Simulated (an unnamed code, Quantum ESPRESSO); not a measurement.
**Quantum ESPRESSO and the unnamed code on the carriers of GaN**

Aim: do two plane-wave programs agree on the gap, masses and deformation potentials of GaN?

Program: Quantum ESPRESSO 7.5 and the unnamed code. Level of theory: DFT LDA, scalar-relativistic, plane waves, PseudoDojo stringent norm-conserving pseudopotentials, in the first sound run; inputs show where later runs differ. Results are calculated unless marked as measured.

## (1) The structure

It takes space group Fm-3m (No. 225, cubic). The conventional cell has a = 4.182 Å, b = 4.182 Å, c = 4.182 Å, α = 90.00°, β = 90.00°, γ = 90.00°. Ga has 6 N at 2.09 Å nearest. Nearest to N lie 6 Ga at 2.09 Å. Farther neighbours and most contacts between anions are not listed.

## (2) Ground state, Quantum ESPRESSO

The self-consistent density of the unstrained cell, on which its band runs build.

Contents of scf.in:

```
 &control
    calculation='scf',
    prefix='x',
    outdir='./tmp',
    pseudo_dir='./pseudo',
    tprnfor=.true.,
    tstress=.true.,
 /
 &system
    ibrav=0,
    nat=2,
    ntyp=2,
    ecutwfc=114.0,
    occupations='smearing',
    smearing='gaussian',
    degauss=0.002,
 /
 &electrons
    conv_thr=1.0d-12,
    mixing_beta=0.7,
    electron_maxstep=100,
 /
ATOMIC_SPECIES
 Ga     69.7230  Ga.upf
 N      14.0070  N.upf
CELL_PARAMETERS angstrom
     0.000000000    2.090833171    2.090833171
     2.090833171    0.000000000    2.090833171
     2.090833171    2.090833171    0.000000000
ATOMIC_POSITIONS crystal
 Ga     0.000000000   0.000000000   0.000000000
 N      0.500000000   0.500000000   0.500000000
K_POINTS automatic
 12 12 12 0 0 0
```

Run with:

```bash
$ OMP_NUM_THREADS=1 mpirun -n 4 pw.x -nk 4 -in scf.in > scf.out
```

Log:

```text
Program PWSCF v.7.5

     This program is part of the open-source Quantum ESPRESSO suite
     for quantum simulation of materials; please cite
         "P. Giannozzi et al., J. Phys.:Condens. Matter 21 395502 (2009);
         "P. Giannozzi et al., J. Phys.:Condens. Matter 29 465901 (2017);
         "P. Giannozzi et al., J. Chem. Phys. 152 154105 (2020);
     in publications or presentations arising from this work. More details at

     Message from routine setup:
     using ibrav=0 with symmetry is DISCOURAGED, use correct ibrav instead

     G-vector sticks info
     --------------------
     sticks:   dense  smooth     PW     G-vecs:    dense   smooth      PW
     Sum         967     967    301                20179    20179    3383

     Using Slab Decomposition

     bravais-lattice index     =            0
     lattice parameter (alat)  =       5.5877  a.u.
     unit-cell volume          =     123.3629 (a.u.)^3
     number of atoms/cell      =            2
     number of atomic types    =            2
     number of electrons       =        26.00
     number of Kohn-Sham states=           17
     kinetic-energy cutoff     =     114.0000  Ry
     charge density cutoff     =     456.0000  Ry
     scf convergence threshold =      1.0E-12
     mixing beta               =       0.7000
     number of iterations used =            8  plain     mixing
     Exchange-correlation= SLA  PW   NOGX NOGC
                           (   1   4   0   0   0   0   0)

     celldm(1)=   5.587702  celldm(2)=   0.000000  celldm(3)=   0.000000
     celldm(4)=   0.000000  celldm(5)=   0.000000  celldm(6)=   0.000000

     crystal axes: (cart. coord. in units of alat)
               a(1) = (   0.000000   0.707107   0.707107 )
               a(2) = (   0.707107   0.000000   0.707107 )
               a(3) = (   0.707107   0.707107   0.000000 )

     reciprocal axes: (cart. coord. in units 2 pi/alat)
               b(1) = ( -0.707107  0.707107  0.707107 )
               b(2) = (  0.707107 -0.707107  0.707107 )
               b(3) = (  0.707107  0.707107 -0.707107 )

     PseudoPot. # 1 for Ga read from file:
     ./pseudo/Ga.upf
     Pseudo is Norm-conserving + core correction, Zval = 21.0
     Using radial grid of 1858 points,  6 beta functions with:
                l(1) =   0
                l(2) =   0
                l(3) =   1
                l(4) =   1
                l(5) =   2
                l(6) =   2

     PseudoPot. # 2 for N  read from file:
     ./pseudo/N.upf
     Pseudo is Norm-conserving + core correction, Zval =  5.0
     Using radial grid of 1058 points,  4 beta functions with:
                l(1) =   0
                l(2) =   0
                l(3) =   1
                l(4) =   1

     atomic species   valence    mass     pseudopotential
     Ga               21.00    69.72300     Ga( 1.00)
     N                 5.00    14.00700     N ( 1.00)

     48 Sym. Ops., with inversion, found

   Cartesian axes

     site n.     atom                  positions (alat units)
         1        Ga     tau(   1) = (   0.0000000   0.0000000   0.0000000  )
         2        N      tau(   2) = (   0.7071068   0.7071068   0.7071068  )

     number of k points=    72  Gaussian smearing, width (Ry)=  0.0020
                       cart. coord. in units 2pi/alat
        k(    1) = (   0.0000000   0.0000000   0.0000000), wk =   0.0011574
        k(    2) = (   0.0589256   0.0589256  -0.0589256), wk =   0.0092593
        k(    3) = (   0.1178511   0.1178511  -0.1178511), wk =   0.0092593
        k(    4) = (   0.1767767   0.1767767  -0.1767767), wk =   0.0092593
        k(    5) = (   0.2357023   0.2357023  -0.2357023), wk =   0.0092593
        k(    6) = (   0.2946278   0.2946278  -0.2946278), wk =   0.0092593
        k(    7) = (  -0.3535534  -0.3535534   0.3535534), wk =   0.0046296
        k(    8) = (   0.1178511   0.0000000  -0.0000000), wk =   0.0069444
        k(    9) = (   0.1767767   0.0589256  -0.0589256), wk =   0.0277778
        k(   10) = (   0.2357023   0.1178511  -0.1178511), wk =   0.0277778
        k(   11) = (   0.2946278   0.1767767  -0.1767767), wk =   0.0277778
        k(   12) = (   0.3535534   0.2357023  -0.2357023), wk =   0.0277778
        k(   13) = (  -0.2946278  -0.4124790   0.4124790), wk =   0.0277778
        k(   14) = (  -0.2357023  -0.3535534   0.3535534), wk =   0.0277778
        k(   15) = (  -0.1767767  -0.2946278   0.2946278), wk =   0.0277778
        k(   16) = (  -0.1178511  -0.2357023   0.2357023), wk =   0.0277778
[...]
k(   65) = (  -0.2357023  -0.4714045   0.7071068), wk =   0.0277778
        k(   66) = (  -0.1767767  -0.4124790   0.6481812), wk =   0.0555556
        k(   67) = (  -0.1178511  -0.3535534   0.5892557), wk =   0.0277778
        k(   68) = (  -0.1178511  -0.4714045   0.7071068), wk =   0.0277778
        k(   69) = (  -0.0589256  -0.4124790   0.6481812), wk =   0.0555556
        k(   70) = (   0.0000000  -0.3535534   0.5892557), wk =   0.0277778
        k(   71) = (  -0.7071068   0.2357023   0.0000000), wk =   0.0138889
        k(   72) = (  -0.7071068   0.3535534   0.0000000), wk =   0.0069444

     Dense  grid:    20179 G-vectors     FFT dimensions: (  40,  40,  40)

     Initial potential from superposition of free atoms

     starting charge      25.9979, renormalised to      26.0000
     Starting wfcs are   17 randomized atomic wfcs

     per-process dynamical memory:    28.6 Mb

     Self-consistent Calculation

     iteration #  1     ecut=   114.00 Ry     beta= 0.70
     Davidson diagonalization with overlap
     ethr =  1.00E-02,  avg # of iterations =  3.3

     total energy              =    -516.46338668 Ry
     estimated scf accuracy    <       0.44803230 Ry

     iteration #  2     ecut=   114.00 Ry     beta= 0.70
     Davidson diagonalization with overlap
     ethr =  1.72E-03,  avg # of iterations =  2.1

     total energy              =    -516.58884731 Ry
     estimated scf accuracy    <       0.42899895 Ry

     iteration #  3     ecut=   114.00 Ry     beta= 0.70
     Davidson diagonalization with overlap
     ethr =  1.65E-03,  avg # of iterations =  2.0

     total energy              =    -516.67173041 Ry
     estimated scf accuracy    <       0.00131939 Ry

     iteration #  4     ecut=   114.00 Ry     beta= 0.70
     Davidson diagonalization with overlap
     ethr =  5.07E-06,  avg # of iterations =  3.1

     total energy              =    -516.67211368 Ry
     estimated scf accuracy    <       0.00046556 Ry

     iteration #  5     ecut=   114.00 Ry     beta= 0.70
     Davidson diagonalization with overlap
[...]
-126.0652 -77.2935 -77.2926 -77.2926  -1.0346   1.6948   1.7222   1.7222
     1.8152   1.8152  12.8781  15.4227  15.4227  20.3440  26.7913  28.7721
    28.7721

          k = 0.1768 0.1768-0.1768 (  2548 PWs)   bands (ev):

  -126.0651 -77.2947 -77.2928 -77.2928  -0.3750   1.6726   1.6726   1.6744
     1.8569   1.8569  11.0729  15.5091  15.5091  21.0492  25.6575  27.2938
    27.2938

          k = 0.2357 0.2357-0.2357 (  2545 PWs)   bands (ev):

  -126.0651 -77.2958 -77.2930 -77.2930   0.4461   1.6128   1.6128   1.6600
     1.9100   1.9100   9.3454  15.6129  15.6129  21.1072  25.3737  26.0929
    26.0929

          k = 0.2946 0.2946-0.2946 (  2521 PWs)   bands (ev):

  -126.0650 -77.2966 -77.2931 -77.2931   1.2152   1.5679   1.5679   1.6828
     1.9508   1.9508   7.9669  15.7020  15.7020  20.8709  25.3137  25.3137
    25.4723

          k =-0.3536-0.3536 0.3536 (  2512 PWs)   bands (ev):

  -126.0650 -77.2969 -77.2931 -77.2931   1.4777   1.5513   1.5513   1.7925
     1.9659   1.9659   7.3935  15.7378  15.7378  20.7520  25.0432  25.0432
    25.5379

          k = 0.1179 0.0000-0.0000 (  2577 PWs)   bands (ev):

  -126.0653 -77.2927 -77.2925 -77.2925  -1.4069   1.7038   1.7330   1.7330
     1.7917   1.8373  14.6295  15.1689  15.1689  19.4962  28.9133  29.6124
    29.8754

          k = 0.1768 0.0589-0.0589 (  2564 PWs)   bands (ev):

[...]
29.2329

          k = 0.2357 0.1179-0.1179 (  2556 PWs)   bands (ev):

[...]
28.1814

          k = 0.2946 0.1768-0.1768 (  2535 PWs)   bands (ev):

[...]
27.0371

          k = 0.3536 0.2357-0.2357 (  2527 PWs)   bands (ev):

[...]
26.3603

          k =-0.2946-0.4125 0.4125 (  2523 PWs)   bands (ev):

[...]
26.4953

          k =-0.2357-0.3536 0.3536 (  2532 PWs)   bands (ev):

[...]
26.4839

          k =-0.1768-0.2946 0.2946 (  2531 PWs)   bands (ev):

[...]
26.3919

          k =-0.1179-0.2357 0.2357 (  2550 PWs)   bands (ev):

[...]
26.5964

          k =-0.0589-0.1768 0.1768 (  2563 PWs)   bands (ev):

[...]
k =-0.0000-0.1179 0.1179 (  2555 PWs)   bands (ev):

[...]
k = 0.2357 0.0000-0.0000 (  2569 PWs)   bands (ev):

[...]
k = 0.2946 0.0589-0.0589 (  2548 PWs)   bands (ev):

[...]
k = 0.3536 0.1179-0.1179 (  2543 PWs)   bands (ev):

[...]
k = 0.4125 0.1768-0.1768 (  2535 PWs)   bands (ev):

[...]
k =-0.2357-0.4714 0.4714 (  2524 PWs)   bands (ev):

[...]
k =-0.1768-0.4125 0.4125 (  2524 PWs)   bands (ev):

[...]
k =-0.1179-0.3536 0.3536 (  2534 PWs)   bands (ev):

[...]
k =-0.0589-0.2946 0.2946 (  2542 PWs)   bands (ev):

[...]
k = 0.0000-0.2357 0.2357 (  2545 PWs)   bands (ev):

[...]
k = 0.3536 0.0000 0.0000 (  2557 PWs)   bands (ev):

[...]
k = 0.4125 0.0589-0.0589 (  2537 PWs)   bands (ev):

[...]
k = 0.4714 0.1179-0.1179 (  2539 PWs)   bands (ev):

[...]
k =-0.1768-0.5303 0.5303 (  2530 PWs)   bands (ev):

[...]
k =-0.1179-0.4714 0.4714 (  2543 PWs)   bands (ev):

[...]
k =-0.0589-0.4125 0.4125 (  2535 PWs)   bands (ev):

[...]
k = 0.0000-0.3536 0.3536 (  2529 PWs)   bands (ev):

[...]
k = 0.4714 0.0000-0.0000 (  2502 PWs)   bands (ev):

[...]
k = 0.5303 0.0589-0.0589 (  2530 PWs)   bands (ev):

[...]
k =-0.1179-0.5893 0.5893 (  2534 PWs)   bands (ev):

[...]
k =-0.0589-0.5303 0.5303 (  2543 PWs)   bands (ev):

[...]
k = 0.5893 0.0000-0.0000 (  2514 PWs)   bands (ev):

[...]
k = 0.0000-0.5893 0.5893 (  2538 PWs)   bands (ev):

[...]
k =-0.7071 0.0000 0.0000 (  2498 PWs)   bands (ev):

[...]
k = 0.2357 0.1179 0.0000 (  2562 PWs)   bands (ev):

[...]
k = 0.2946 0.1768-0.0589 (  2550 PWs)   bands (ev):

[...]
k = 0.3536 0.2357-0.1179 (  2532 PWs)   bands (ev):

[...]
k = 0.3536 0.1179 0.0000 (  2545 PWs)   bands (ev):

[...]
k = 0.4125 0.1768-0.0589 (  2534 PWs)   bands (ev):

[...]
k = 0.0000-0.2357 0.3536 (  2537 PWs)   bands (ev):

[...]
k = 0.4714 0.1179-0.0000 (  2537 PWs)   bands (ev):

[...]
k =-0.1179-0.5893 0.7071 (  2521 PWs)   bands (ev):

[...]
k =-0.0589-0.5303 0.6482 (  2533 PWs)   bands (ev):

[...]
k =-0.0000-0.4714 0.5893 (  2536 PWs)   bands (ev):

[...]
k =-0.7071 0.1179-0.0000 (  2522 PWs)   bands (ev):

[...]
k =-0.2357-0.4714 0.7071 (  2527 PWs)   bands (ev):

[...]
27.8969

          k =-0.1768-0.4125 0.6482 (  2526 PWs)   bands (ev):

[...]
27.5876

          k =-0.1179-0.3536 0.5893 (  2542 PWs)   bands (ev):

[...]
27.2647

          k =-0.1179-0.4714 0.7071 (  2534 PWs)   bands (ev):

[...]
28.1073

          k =-0.0589-0.4125 0.6482 (  2527 PWs)   bands (ev):

  -126.0649 -77.2958 -77.2951 -77.2941   0.3507   1.6561   1.7443   1.7954
     2.0101   4.6465   9.5618  10.7392  12.0744  20.7447  25.3088  26.3893
    27.2723

          k = 0.0000-0.3536 0.5893 (  2534 PWs)   bands (ev):

  -126.0649 -77.2956 -77.2953 -77.2940   0.4130   1.6790   1.7197   1.7609
     1.9966   4.4257   9.6001  10.5539  12.5762  21.2177  24.8640  26.3084
    27.2719

          k =-0.7071 0.2357 0.0000 (  2536 PWs)   bands (ev):

  -126.0649 -77.2961 -77.2949 -77.2942   0.2427   1.6086   1.8078   1.8550
     2.0227   4.9053   9.3912  11.3961  11.4246  19.7440  25.2253  27.2410
    27.4268

          k =-0.7071 0.3536 0.0000 (  2520 PWs)   bands (ev):

  -126.0649 -77.2955 -77.2955 -77.2942   0.3425   1.7197   1.7197   1.7441
     2.0228   4.8472  10.3478  10.3478  11.1134  21.1320  25.9725  26.3457
    26.3457

     the Fermi energy is    16.2357 ev

!    total energy              =    -516.67217178 Ry
     estimated scf accuracy    <          8.0E-13 Ry
     smearing contrib. (-TS)   =      -0.00000000 Ry
     internal energy E=F+TS    =    -516.67217178 Ry

     The total energy is F=E-TS. E is the sum of the following terms:
     one-electron contribution =    -339.79459880 Ry
     hartree contribution      =     179.24485432 Ry
     xc contribution           =     -56.78953319 Ry
     ewald contribution        =    -299.33289411 Ry

     convergence has been achieved in  12 iterations

     Forces acting on atoms (cartesian axes, Ry/au):

     atom    1 type  1   force =    -0.00000000    0.00000000   -0.00000000
     atom    2 type  2   force =     0.00000000    0.00000000    0.00000000

     Total force =     0.000000     Total SCF correction =     0.000000

     Computing stress (Cartesian axis) and pressure

          total   stress  (Ry/bohr**3)                   (kbar)     P=       -1.06
  -0.00000723  -0.00000000  -0.00000000           -1.06       -0.00       -0.00
  -0.00000000  -0.00000723  -0.00000000           -0.00       -1.06       -0.00
  -0.00000000  -0.00000000  -0.00000723           -0.00       -0.00       -1.06

     Writing all to output data dir ./tmp/x.save/ :
     XML data file, charge density, pseudopotentials, collected wavefunctions

   JOB DONE.
```

The job ended after 17 s (4 MPI ranks of Arm Neoverse V1, shared host; peak memory 0.09 GiB).

This step gave:

| Quantity | Value |
| --- | --- |
| free energy | -7029.6830 eV |
| energy per atom | -3514.8415 eV |
| volume per atom | 9.140 Å³ |
| pressure | -0.1060 GPa |
| gap on the ground-state mesh | 0.6179 eV |

At this level the gap is 0.62 eV on the k-mesh of the self-consistent run, which can miss the band edges.

(Continued in part 2 of 4.)

[Launcher and loader lines and one remark on files are left out of these logs.]

[Logs are printed without paths, hosts, clocks, repeated set-up lines and the standing remarks that a program may print on its own settings, such as how far it seeks lower states.]

[Hosts, paths, dates, database ids (printed as entryN), source tags and the programs' standing remarks are cut or masked in the printed files.]
